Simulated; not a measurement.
# The substitutional impurity Sb_O in TiO2 (Pbcn) at charge −1

How does the lattice of TiO2 (Pbcn) respond to Sb_O at charge −1, and which states lie at the filling edge? The model is a cell of 96 host atoms with 1 O taken out and 1 Sb put in.

Method: plane-wave PAW DFT, r2SCAN; relaxation and single points of a defect supercell at fixed charge in a uniform background.

## (1) Set-up

The cell holds 96 atoms: 32 Ti, 63 O and 1 Sb. Cell: a = 9.092 Å, b = 11.028 Å, c = 9.789 Å, α = 90.0°, β = 90.0°, γ = 90.0°. It derives from TiO2 (space group Pbcn). Nearest the centre at fractional (0.386, 0.559, 0.540): Sb47 at 0.00 Å, Ti39 at 1.87 Å, Ti76 at 1.95 Å, Ti62 at 2.10 Å, O54 at 2.58 Å, O94 at 2.66 Å, O17 at 2.76 Å, O41 at 2.76 Å. The cell carries charge −1.

The host's dielectric constants go in as inputs: (8.12, 6.56, 7.66) for the electrons alone, (96.87, 32.60, 88.33) with the ions, computed on the host (DFPT, PBEsol, on the r2SCAN cell), and a cell off the functional's own equilibrium shifts the ionic part.

The cell's shortest repeat is 9.1 Å.

Spin is on, and the cell's moment is fixed at 2 μB.

## (2) Relaxation, r2SCAN

Each atom starts 0.05 Å or so off its site in a random direction. Forces are taken at one point at (¼, ¼, ¼). The cell holds 1 electron more than the neutral one, with a uniform background that keeps it neutral on the whole. The moment is locked at 2 μB to get this spin state; other moments, where tried, are runs of their own.

The input, qm1_M2.relax/input.yaml:

```yaml
crystal:
  lattice:
    - [9.09219236, 0.0, 0.0]
    - [0.0, 11.02767219, 0.0]
    - [0.0, 0.0, 9.78926936]
  atoms:
    - { symbol: Ti, position: [0.25, 0.33790918, 0.375] }
    - { symbol: Ti, position: [0.0, 0.41209082, 0.125] }
[... 3 atom lines left out ...]
    - { symbol: O, position: [0.11443544, 0.44091944, 0.45958336] }
    - { symbol: O, position: [0.38556456, 0.44091944, 0.29041664] }
[... 1 atom line left out ...]
    - { symbol: O, position: [0.36443544, 0.19091944, 0.29041664] }
[... 2 atom lines left out ...]
    - { symbol: O, position: [0.13556456, 0.19091944, 0.45958336] }
    - { symbol: Ti, position: [0.25, 0.33790918, 0.875] }
    - { symbol: Ti, position: [0.0, 0.41209082, 0.625] }
    - { symbol: Ti, position: [0.25, 0.16209082, 0.625] }
[... 1 atom line left out ...]
    - { symbol: O, position: [0.36443544, 0.30908056, 0.54041664] }
[... 1 atom line left out ...]
    - { symbol: O, position: [0.38556456, 0.44091944, 0.79041664] }
    - { symbol: O, position: [0.13556456, 0.30908056, 0.70958336] }
    - { symbol: O, position: [0.36443544, 0.19091944, 0.79041664] }
[... 3 atom lines left out ...]
    - { symbol: Ti, position: [0.25, 0.83790918, 0.375] }
[... 1 atom line left out ...]
    - { symbol: Ti, position: [0.25, 0.66209082, 0.125] }
    - { symbol: Ti, position: [0.0, 0.58790918, 0.375] }
[... 4 atom lines left out ...]
    - { symbol: O, position: [0.36443544, 0.69091944, 0.29041664] }
    - { symbol: O, position: [0.11443544, 0.55908056, 0.20958336] }
[... 1 atom line left out ...]
    - { symbol: O, position: [0.13556456, 0.69091944, 0.45958336] }
    - { symbol: Ti, position: [0.25, 0.83790918, 0.875] }
[... 1 atom line left out ...]
    - { symbol: Ti, position: [0.25, 0.66209082, 0.625] }
    - { symbol: Ti, position: [0.0, 0.58790918, 0.875] }
    - { symbol: O, position: [0.36443544, 0.80908056, 0.54041664] }
[... 2 atom lines left out ...]
    - { symbol: O, position: [0.13556456, 0.80908056, 0.70958336] }
    - { symbol: O, position: [0.36443544, 0.69091944, 0.79041664] }
    - { symbol: O, position: [0.11443544, 0.55908056, 0.70958336] }
    - { symbol: Sb, position: [0.38556456, 0.55908056, 0.54041664] }
[... 1 atom line left out ...]
    - { symbol: Ti, position: [0.75, 0.33790918, 0.375] }
    - { symbol: Ti, position: [0.5, 0.41209082, 0.125] }
[... 3 atom lines left out ...]
    - { symbol: O, position: [0.61443544, 0.44091944, 0.45958336] }
[... 1 atom line left out ...]
    - { symbol: O, position: [0.63556456, 0.30908056, 0.20958336] }
[... 3 atom lines left out ...]
    - { symbol: O, position: [0.63556456, 0.19091944, 0.45958336] }
[... 1 atom line left out ...]
    - { symbol: Ti, position: [0.5, 0.41209082, 0.625] }
[... 3 atom lines left out ...]
    - { symbol: O, position: [0.61443544, 0.44091944, 0.95958336] }
[... 1 atom line left out ...]
    - { symbol: O, position: [0.63556456, 0.30908056, 0.70958336] }
[... 4 atom lines left out ...]
    - { symbol: Ti, position: [0.75, 0.83790918, 0.375] }
[... 2 atom lines left out ...]
    - { symbol: Ti, position: [0.5, 0.58790918, 0.375] }
[... 1 atom line left out ...]
    - { symbol: O, position: [0.61443544, 0.94091944, 0.45958336] }
[... 3 atom lines left out ...]
    - { symbol: O, position: [0.61443544, 0.55908056, 0.20958336] }
[... 1 atom line left out ...]
    - { symbol: O, position: [0.63556456, 0.69091944, 0.45958336] }
[... 1 atom line left out ...]
    - { symbol: Ti, position: [0.5, 0.91209082, 0.625] }
    - { symbol: Ti, position: [0.75, 0.66209082, 0.625] }
    - { symbol: Ti, position: [0.5, 0.58790918, 0.875] }
[... 3 atom lines left out ...]
    - { symbol: O, position: [0.63556456, 0.80908056, 0.70958336] }
[... 1 atom line left out ...]
    - { symbol: O, position: [0.61443544, 0.55908056, 0.70958336] }
    - { symbol: O, position: [0.88556456, 0.55908056, 0.54041664] }
    - { symbol: O, position: [0.63556456, 0.69091944, 0.95958336] }
  host:
    repeats: [2, 2, 2]
    atoms:
      - { symbol: Ti, position: [0.5, 0.67581836, 0.75] }
      - { symbol: Ti, position: [0.0, 0.82418164, 0.25] }
      # ... 10 more atoms of the perfect host
total_charge: -1
basis:
  ecutwfc: 500
  xc_grid: 2
hamiltonian:
  xc: r2scan
  pseudopotentials: { kind: paw, paw: { folder: soft_1 } }
kpoints:
  mp_grid: { grid: [1, 1, 1], shift: [0.25, 0.25, 0.25] }
magnetization:
  spin_polarized: true
  initial_magnetization: 2
  spin_locking: { lock_magnetization: hard }
scf:
  occupations: { method: fixed }
  max_iter: 60
output:
  forces: true
  charged_corrections:
    epsilon: [8.12, 6.56, 7.66]
    static_epsilon: [96.87, 32.6, 88.33]
    defect_position: [0.385565, 0.559081, 0.540417]
relax:
  f_tol: 0.02
  max_steps: 80
  random_displacement: { amplitude: 0.05, seed: 6659 }
checkpoint:
  write: "../qm1_M2.relax.run"
  compress: false
  write_wavefunctions: true
  write_every: 100000
```

On the command line:

```
$ dft run input.yaml --threads 8 --pin off --max-ram 15073MiB --backend cpu --events-out ev --progress --plain --runs-dir out
```

Numbers of over 12 decimals in the logs are rounded to 6 here.

The log of the run:

```text
[... repeated set-up lines and file paths are left out, and long positions are rounded to six places ...]
Warning: This run holds its total moment fixed (magnetization.spin_locking.lock_magnetization: hard) and mixes its density by anderson or broyden (scf.mixing.algorithm, typed or taken by auto). [...]
Engine: dft, aarch64-unknown-linux-gnu
Pseudopotentials: kind: paw
Pseudopotential: Ti, paw, valence charge 12, recommended cutoff 500 eV (meta_gga), soft_1/Ti.paw
Pseudopotential: O, paw, valence charge 6, recommended cutoff 500 eV (meta_gga), soft_1/O.paw
Pseudopotential: Sb, paw, valence charge 15, recommended cutoff 500 eV (meta_gga), soft_1/Sb.paw
Functional definition: r2SCAN
  parameter k0 = 0.174
  parameter k1 = 0.065
  parameter a1 = 4.9479
  exchange = r2scan_x(k0 = k0, k1 = k1, a1 = a1)
  correlation = r2scan_c
Crystal: 96 atoms, lattice volume = 981.528 Å³
Basis set: ecut = 500 eV, 24899 PW (Γ), exchange–correlation on 144×162×144 points (8 copies of the dense FFT grid, shifted against one another)
Bands: 486, of which v1, the nominal top of the filled ones, is band 389 counted from 1 (388 counted from 0)
Symmetry: 1 space group operations
k-points: 1
Non-local potential: Ti, projectors of the file, l = 0: 3, l = 1: 2, l = 2: 3, l = 3: 1
Non-local potential: O, projectors of the file, l = 0: 2, l = 1: 2, l = 2: 1
Non-local potential: Sb, projectors of the file, l = 0: 2, l = 1: 2, l = 2: 2, l = 3: 1
PAW form: soft (Blöchl's): semilocal exchange-correlation on the pseudo side does not see the compensation charge
PAW frozen core: Ti, regenerated for the run's functional (the file was generated under x = pbe(κ = 0.804, μ = 0.219515), c = pbe(β = 0.066725))
PAW frozen core: O, regenerated for the run's functional (the file was generated under x = pbe(κ = 0.804, μ = 0.219515), c = pbe(β = 0.066725))
PAW frozen core: Sb, regenerated for the run's functional (the file was generated under x = pbe(κ = 0.804, μ = 0.219515), c = pbe(β = 0.066725))
PAW one-centre angular grid: Ti, 590 points (default); XC on 160 Gauss nodes
PAW one-centre angular grid: O, 302 points (default); XC on 160 Gauss nodes
PAW one-centre angular grid: Sb, 590 points (default); XC on 160 Gauss nodes
Initial density: superposition of atomic densities (chi_scale 0.1, normalization cell, long waves kept (reshape's long-wave potential 0.67 eV rms))
Starting moments: Σ|m| = 2 μB on 96 of 96 sites
Initial wavefunctions: pseudopotential atomic-orbital guess
Functional: x = r2scan, c = r2scan; τ floored in thin density (d = 2e-4 eV/Å³)
SCF iter   1: F=—  HF=-122589.306036 eV  |F-HF|=—  |Δ(HF+E_count)|=         —  Δρ=5.15e-2 (↑5.15e-2 ↓4.91e-2)  dr2=2.41e2  dr2_τ=2.91e0  dr2_m=2.07e-1  M=2.000 μB ∫|m|=2.081 μB  β_m=1.20  ethr=3.10e-3  ⟨swp⟩=5.0  Hψ=2902  notcnv=0  defer=188
preconditioner: auto → Resta (q_TF=auto, 2.625 Å⁻¹)  ε∞=7.2  [insulator: Δε(μ)=0.038 eV  Ē_g=10.734 eV  n_scr=286 (ndim 8)  ℏωp=26.8 eV  f_vac=0.000  ε∞_Penn≈7.2]
spin=Collinear: Resta preconditioning applied to the charge; magnetization (m = ρ↑ − ρ↓) channel mixes plain (no charge-response kernel on spin).
SCF iter   2: F=—  HF=-122576.463145 eV  |F-HF|=—  |Δ(HF+E_count)|=    1.28e1  Δρ=2.88e-2 (↑2.88e-2 ↓2.73e-2)  dr2=3.85e1  dr2_τ=6.85e-1  dr2_m=4.52e-1  M=2.000 μB ∫|m|=2.384 μB  β_m=1.20  ethr=3.10e-3  ⟨swp⟩=3.0  Hψ=1774  notcnv=0  defer=189  κ⁻¹=1.0e0(r=1)
SCF iter   3: F=—  HF=-122576.732285 eV  |F-HF|=—  |Δ(HF+E_count)|=   2.69e-1  Δρ=1.93e-2 (↑1.93e-2 ↓1.80e-2)  dr2=1.43e1  dr2_τ=1.89e-1  dr2_m=3.08e-1  M=2.000 μB ∫|m|=2.225 μB  β_m=1.20  ethr=3.10e-3  ⟨swp⟩=2.5  Hψ=1771  notcnv=0  defer=183  κ⁻¹=9.1e-2(r=2)
SCF iter   4: F=—  HF=-122577.385206 eV  |F-HF|=—  |Δ(HF+E_count)|=   6.53e-1  Δρ=1.23e-2 (↑1.23e-2 ↓1.22e-2)  dr2=6.03e0  dr2_τ=7.03e-2  dr2_m=1.67e-2  M=2.000 μB ∫|m|=2.188 μB  β_m=1.20  ethr=1.84e-3  ⟨swp⟩=2.5  Hψ=2182  notcnv=0  defer=183  κ⁻¹=1.2e-2(r=3)
SCF iter   5: F=—  HF=-122577.573104 eV  |F-HF|=—  |Δ(HF+E_count)|=   1.88e-1  Δρ=7.09e-3 (↑7.09e-3 ↓6.35e-3)  dr2=1.30e0  dr2_τ=2.25e-2  dr2_m=3.93e-2  M=2.000 μB ∫|m|=2.176 μB  β_m=1.20  ethr=7.76e-4  ⟨swp⟩=3.5  Hψ=1560  notcnv=0  defer=180  κ⁻¹=4.1e-3(r=4)
SCF iter   6: F=—  HF=-122577.678216 eV  |F-HF|=—  |Δ(HF+E_count)|=   1.05e-1  Δρ=5.06e-3 (↑5.06e-3 ↓3.36e-3)  dr2=8.92e-1  dr2_τ=8.83e-3  dr2_m=2.29e-2  M=2.000 μB ∫|m|=2.165 μB  β_m=1.20  ethr=1.68e-4  ⟨swp⟩=2.0  Hψ=1781  notcnv=0  defer=178  κ⁻¹=1.3e-3(r=5)
SCF iter   7: F=—  HF=-122577.654056 eV  |F-HF|=—  |Δ(HF+E_count)|=   2.42e-2  Δρ=2.82e-3 (↑2.82e-3 ↓2.56e-3)  dr2=1.80e-1  dr2_τ=4.11e-3  dr2_m=2.22e-2  M=2.000 μB ∫|m|=2.199 μB  β_m=1.20  ethr=1.15e-4  ⟨swp⟩=4.0  Hψ=1585  notcnv=0  defer=190  κ⁻¹=1.3e-3(r=6)
SCF iter   8: F=—  HF=-122577.709851 eV  |F-HF|=—  |Δ(HF+E_count)|=   5.58e-2  Δρ=2.64e-3 (↑2.64e-3 ↓1.42e-3)  dr2=1.72e-1  dr2_τ=2.62e-3  dr2_m=1.20e-2  M=2.000 μB ∫|m|=2.220 μB  β_m=1.20  ethr=2.32e-5  ⟨swp⟩=2.5  Hψ=1700  notcnv=0  defer=189  κ⁻¹=1.7e-4(r=7)
SCF iter   9: F=—  HF=-122577.716003 eV  |F-HF|=—  |Δ(HF+E_count)|=   6.15e-3  Δρ=9.71e-4 (↑9.15e-4 ↓9.71e-4)  dr2=3.66e-2  dr2_τ=4.58e-4  dr2_m=6.10e-4  M=2.000 μB ∫|m|=2.205 μB  β_m=1.20  ethr=2.21e-5  ⟨swp⟩=3.5  Hψ=1590  notcnv=0  defer=190  κ⁻¹=7.9e-5(r=8)
SCF iter  10: F=—  HF=-122577.724297 eV  |F-HF|=—  |Δ(HF+E_count)|=   8.29e-3  Δρ=9.70e-4 (↑9.70e-4 ↓8.06e-4)  dr2=3.24e-2  dr2_τ=3.36e-4  dr2_m=1.93e-3  M=2.000 μB ∫|m|=2.211 μB  β_m=1.20  ethr=4.70e-6  ⟨swp⟩=3.0  Hψ=1825  notcnv=0  defer=190  κ⁻¹=2.0e-4(r=8)
SCF iter  11: F=—  HF=-122577.727496 eV  |F-HF|=—  |Δ(HF+E_count)|=   3.20e-3  Δρ=8.89e-4 (↑4.79e-4 ↓8.89e-4)  dr2=1.68e-2  dr2_τ=1.22e-4  dr2_m=6.84e-4  M=2.000 μB ∫|m|=2.211 μB  β_m=1.20  ethr=4.16e-6  ⟨swp⟩=3.5  Hψ=1776  notcnv=0  defer=190  κ⁻¹=4.2e-4(r=8)
SCF iter  12: F=—  HF=-122577.730247 eV  |F-HF|=—  |Δ(HF+E_count)|=   2.75e-3  Δρ=9.52e-4 (↑4.74e-4 ↓9.52e-4)  dr2=1.89e-2  dr2_τ=1.05e-4  dr2_m=7.97e-4  M=2.000 μB ∫|m|=2.209 μB  β_m=1.20  ethr=2.16e-6  ⟨swp⟩=2.5  Hψ=1555  notcnv=0  defer=190  κ⁻¹=5.2e-5(r=8)
SCF iter  13: F=—  HF=-122577.725764 eV  |F-HF|=—  |Δ(HF+E_count)|=   4.48e-3  Δρ=8.43e-4 (↑4.49e-4 ↓8.43e-4)  dr2=1.42e-2  dr2_τ=1.16e-4  dr2_m=6.83e-4  M=2.000 μB ∫|m|=2.218 μB  β_m=1.20  ethr=2.16e-6  ⟨swp⟩=3.0  Hψ=1911  notcnv=0  defer=190  κ⁻¹=8.8e-5(r=8)
SCF iter  14: F=—  HF=-122577.718154 eV  |F-HF|=—  |Δ(HF+E_count)|=   7.61e-3  Δρ=9.26e-4 (↑3.86e-4 ↓9.26e-4)  dr2=1.21e-2  dr2_τ=1.75e-4  dr2_m=1.34e-3  M=2.000 μB ∫|m|=2.237 μB  β_m=1.20  ethr=1.83e-6  ⟨swp⟩=3.5  Hψ=1942  notcnv=0  defer=190  κ⁻¹=8.2e-3(r=7)
[...]
SCF iter   7: F=—  HF=-122592.849916 eV  |F-HF|=—  |Δ(HF+E_count)|=   1.74e-3  Δρ=1.79e-5 (↑1.79e-5 ↓1.72e-5)  dr2=7.51e-6  dr2_τ=1.69e-7  dr2_m=1.07e-7  M=2.000 μB ∫|m|=2.544 μB  β_m=1.20  ethr=6.88e-9  ⟨swp⟩=3.0  Hψ=1559  notcnv=0  defer=155  κ⁻¹=1.6e-4(r=6)
SCF iter   8: F=—  HF=-122592.849917 eV  |F-HF|=—  |Δ(HF+E_count)|=   9.59e-7  Δρ=1.19e-5 (↑1.19e-5 ↓1.12e-5)  dr2=3.13e-6  dr2_τ=7.27e-8  dr2_m=6.61e-8  M=2.000 μB ∫|m|=2.544 μB  β_m=1.20  ethr=9.66e-10  ⟨swp⟩=2.0  Hψ=1542  notcnv=0  defer=155  κ⁻¹=1.0e-4(r=7)
SCF iter   9: F=—  HF=-122592.849917 eV  |F-HF|=—  |Δ(HF+E_count)|=   6.27e-7  Δρ=6.34e-6 (↑6.34e-6 ↓5.51e-6)  dr2=8.65e-7  dr2_τ=1.99e-8  dr2_m=2.40e-8  M=2.000 μB ∫|m|=2.544 μB  β_m=1.20  ethr=4.02e-10  ⟨swp⟩=2.0  Hψ=1543  notcnv=0  defer=155  κ⁻¹=2.4e-5(r=8)
SCF iter  10: F=—  HF=-122592.849917 eV  |F-HF|=—  |Δ(HF+E_count)|=   1.76e-7  Δρ=3.06e-6 (↑3.06e-6 ↓2.96e-6)  dr2=2.12e-7  dr2_τ=5.48e-9  dr2_m=8.05e-9  M=2.000 μB ∫|m|=2.544 μB  β_m=1.20  ethr=1.11e-10  ⟨swp⟩=2.0  Hψ=1542  notcnv=0  defer=155  κ⁻¹=5.8e-5(r=8)
SCF iter  11: F=—  HF=-122592.849917 eV  |F-HF|=—  |Δ(HF+E_count)|=   7.52e-8  Δρ=1.79e-6 (↑1.79e-6 ↓1.59e-6)  dr2=6.97e-8  dr2_τ=1.47e-9  dr2_m=1.16e-9  M=2.000 μB ∫|m|=2.544 μB  β_m=1.20  ethr=1.29e-11  ⟨swp⟩=5.0  Hψ=2506  notcnv=0  κ⁻¹=2.5e-5(r=8)
SCF iter  12: F=-122592.849917 eV  HF=-122592.849917 eV  |F-HF|=3.29e-9  |Δ(HF+E_count)|=   2.21e-8  Δρ=1.02e-6 (↑1.02e-6 ↓9.52e-7)  dr2=2.46e-8  dr2_τ=4.82e-10  dr2_m=5.43e-10  M=2.000 μB ∫|m|=2.544 μB  ethr=8.96e-12  ⟨swp⟩=3.5  Hψ=2405  notcnv=0
SCF 20 converged in 12 iterations: F = -122592.849917 eV  dr2 = 2.46e-8
relax step  20: F+E_penalty+E_count = -122592.84991745 eV  Δ(F+E_penalty+E_count) = -6.586e-4 eV  max|allowed force component| = 1.874e-2 eV/Å  Δτ_max = 0.0140 Å  (12 SCF iters, accepted)
NSCF: frozen V_eff on 1 k-points
the band table was solved once a step of the walk had ended and its energy, with any forces and stress, was formed, with the checks that follow a solve (3674 applications of the Hamiltonian). They found nothing against the state; [...]
iter 1 solved again at ethr=3.18e-12 eV; its pass at ethr=3.10e-3 eV (dr2=2.47e-8 eV) is discarded
SCF iter   1: F=—  HF=-122592.849917 eV  |F-HF|=—  |Δ(HF+E_count)|=         —  Δρ=1.02e-6 (↑1.02e-6 ↓9.52e-7)  dr2=2.47e-8  dr2_τ=4.82e-10  dr2_m=5.43e-10  M=2.000 μB ∫|m|=2.544 μB  β_m=1.20  ethr=3.18e-12  ⟨swp⟩=2.0  Hψ=3383  notcnv=0
SCF iter   2: F=-122592.849917 eV  HF=-122592.849917 eV  |F-HF|=2.02e-9  |Δ(HF+E_count)|=   3.89e-9  Δρ=7.65e-7 (↑7.65e-7 ↓7.18e-7)  dr2=1.56e-8  dr2_τ=2.39e-10  dr2_m=7.02e-11  M=2.000 μB ∫|m|=2.544 μB  ethr=3.17e-12  ⟨swp⟩=2.5  Hψ=1753  notcnv=0
SCF 21 converged in 2 iterations: F = -122592.849917 eV  dr2 = 1.56e-8
NSCF: frozen V_eff on 1 k-points
the band table was solved once a step of the walk had ended and its energy, with any forces and stress, was formed, with the checks that follow a solve (2777 applications of the Hamiltonian). They found nothing against the state; [...]
SCF converged after 2 iterations
Stability not checked: this state was not tested for a lower state beside it, because the mixer in use, unlike msr1, does not test its closes by its own steps (another_mixer; see scf.mixing.algorithm and scf.lower_state_search)
Magnetization: 2.0000 μB (390.0000 up, 388.0000 down)
Absolute magnetization: 2.5433 μB (∫|ρ↑−ρ↓|, with the PAW one-centre terms)
Spin contamination: 0.0120 ħ² per cell (⟨S²⟩ above its minimum at these occupations)
Per-site moments (μB) at R_I (Å): [(0.175161, 0.779383), (0.041398, 0.772454), (0.033769, 0.764713), [... 93 left out ...]
Free energy (F): -122592.849917 eV
Harris-Foulkes:  -122592.849917 eV  (|F-HF|=2.02e-9)
Internal energy: -122592.849917 eV  (E = F + TS)
E sigma→0 (E₀):  -122592.849917 eV
Fermi energy:    11.972906 (↑ 11.972906, ↓ 11.346619) eV
--- Per-component energies (eV) ---
  E_band       = -6674.127027
  E_kinetic    = 19863.858989
  E_local      = -50070.668782  (includes V_loc(G=0)·N_el)
  E_nonlocal   = 5456.932336
  E_hartree    = 18962.162577
  E_xc         = -8228.698447
  E_vxc        = -11787.354976  (∫ρ·V_xc dr)
  E_paw        = -48492.031648  (= ΣΔE_a)
  E_vpaw       = -8813.420011  (= ΣTr[D̂ρ^β])
  E_aug_tail   = 0.016565  (compensation charges beyond the density's cutoff)
  E_vtau       = 752.184725  (kinetic-family band-sum trace: ∫τ·v_τ [+ j·A + Jᵃ·Aᵃ] dr)
  E_ewald      = -60074.804669
  E_core_change = -9.616838  (= ΣΔE_core)
  E_smearing   = -0.000000  (= −TS)
  E_closure    = 0.000000  (closes the sum)
  E_deformation_potential = -19.506436  (in the stress; not in F)
  Σ components = -122592.849917   (vs F -122592.849917, Δ=0.00e0)
--- Forces (eV/Å), atoms counted from 1 ---
  atom   1  Ti    -0.00152495    -0.01298906    -0.00250862
  atom   2  Ti    -0.01262715    -0.00312355    -0.00934330
  [... 4 atoms left out ...]
  atom   7  O     -0.00245282    -0.00110172    -0.00711241
  [... 9 atoms left out ...]
  atom  17  O     -0.00603937     0.00205550    -0.00885987
  [... 1 atom left out ...]
  atom  19  O     -0.01298648    -0.00332722     0.00734921
  [... 19 atoms left out ...]
  atom  39  Ti    -0.00706000     0.00593468    -0.01506648
  [... 1 atom left out ...]
  atom  41  O      0.00671393     0.01123120     0.00763684
  [... 5 atoms left out ...]
  atom  47  Sb    -0.00203808     0.01172576     0.00068321
  [... 6 atoms left out ...]
  atom  54  O      0.00896653    -0.01305016    -0.01164164
  [... 7 atoms left out ...]
  atom  62  Ti     0.01045987    -0.00933870     0.00274107
  [... 13 atoms left out ...]
  atom  76  Ti    -0.01499094     0.00567447     0.01874825
  [... 17 atoms left out ...]
  atom  94  O     -0.00010272     0.00528135    -0.00490082
  [... 2 atoms left out ...]
  max |Σ_I F_I| component: 2.84e-3 eV/Å
--- Charged-cell corrections in eV (Makov–Payne, q = -1.000 e, ε = [96.870, 32.600, 88.330]) ---
  F (periodic)     = -122592.849917  (uncorrected; the corrections below are reported, never added to it)
  E_corr1          = +0.025420  (monopole, q²α_M/2ε̄L, of the cell on which ε is isotropic)
  F Makov-Payne    = -122592.824497  (F + E_corr1; no measured alignment; for a localised charge, not one spread in a band: unchecked)
  no potential alignment in this run, which stands beside a crystal: run the host's input off dft write-host-input, and read the two finished runs by dft place-levels (neither reads a slab, a wire or a sheet, whose cell leaves a vacuum)
--- Band table (eV) ---
  k-point 0 ↑: bands = ["-49.6664", "-49.6181", "-49.6157", "-49.6110", [... 478 left out ...] "14.1510", "14.2048", "14.6598", "14.7010"]
  k-point 0 ↓: bands = ["-49.6507", "-49.5986", "-49.5656", "-49.5600", [... 478 left out ...] "14.2637", "14.4608", "14.7127", "14.7408"]
--- Relaxed structure (20 steps of the walk, 15 accepted, 0 SCFs on fresh bases) ---
  F+E_penalty+E_count = -122592.84991745 eV   max|allowed force component| = 1.874e-2 eV/Å
  atoms:
    - { symbol: Ti, position: [0.254596, 0.318406, 0.361430] }
    - { symbol: Ti, position: [0.004515, 0.415147, 0.122008] }
    [... 4 atoms left out ...]
    - { symbol: O, position: [0.387995, 0.438391, 0.281682] }
    [... 9 atoms left out ...]
    - { symbol: O, position: [0.369725, 0.294429, 0.530854] }
    [... 1 atom left out ...]
    - { symbol: O, position: [0.389376, 0.436819, 0.795112] }
    [... 19 atoms left out ...]
    - { symbol: Ti, position: [0.210043, 0.708284, 0.647124] }
    [... 1 atom left out ...]
    - { symbol: O, position: [0.354466, 0.812029, 0.545663] }
    [... 5 atoms left out ...]
    - { symbol: Sb, position: [0.336165, 0.531723, 0.539320] }
    [... 6 atoms left out ...]
    - { symbol: O, position: [0.631018, 0.444992, 0.443123] }
    [... 7 atoms left out ...]
    - { symbol: Ti, position: [0.535875, 0.379720, 0.595244] }
    [... 13 atoms left out ...]
    - { symbol: Ti, position: [0.522558, 0.596917, 0.348377] }
    [... 17 atoms left out ...]
    - { symbol: O, position: [0.606717, 0.551859, 0.695487] }
    [... 2 atoms left out ...]
```

Elapsed: 23 min, on 8 threads of Arm Neoverse V2, shared host; peak memory 6.8 GiB; 3 h of CPU time.

(Part 1 of 2 ends here.)

[Logs are printed without paths, hosts, clocks, repeated set-up lines and the standing remarks that a program may print on its own settings, such as how far it seeks lower states.]

[Hosts, paths, dates, database ids (printed as entryN), source tags and the programs' standing remarks are cut or masked in the printed files.]

[A defect's name tells the site on which it was built; relaxed atoms can leave that site.]

[For some hosts the program warned that the k-mesh of the response run may be too coarse for force constants and the static dielectric constant; such warnings are not shown here.]
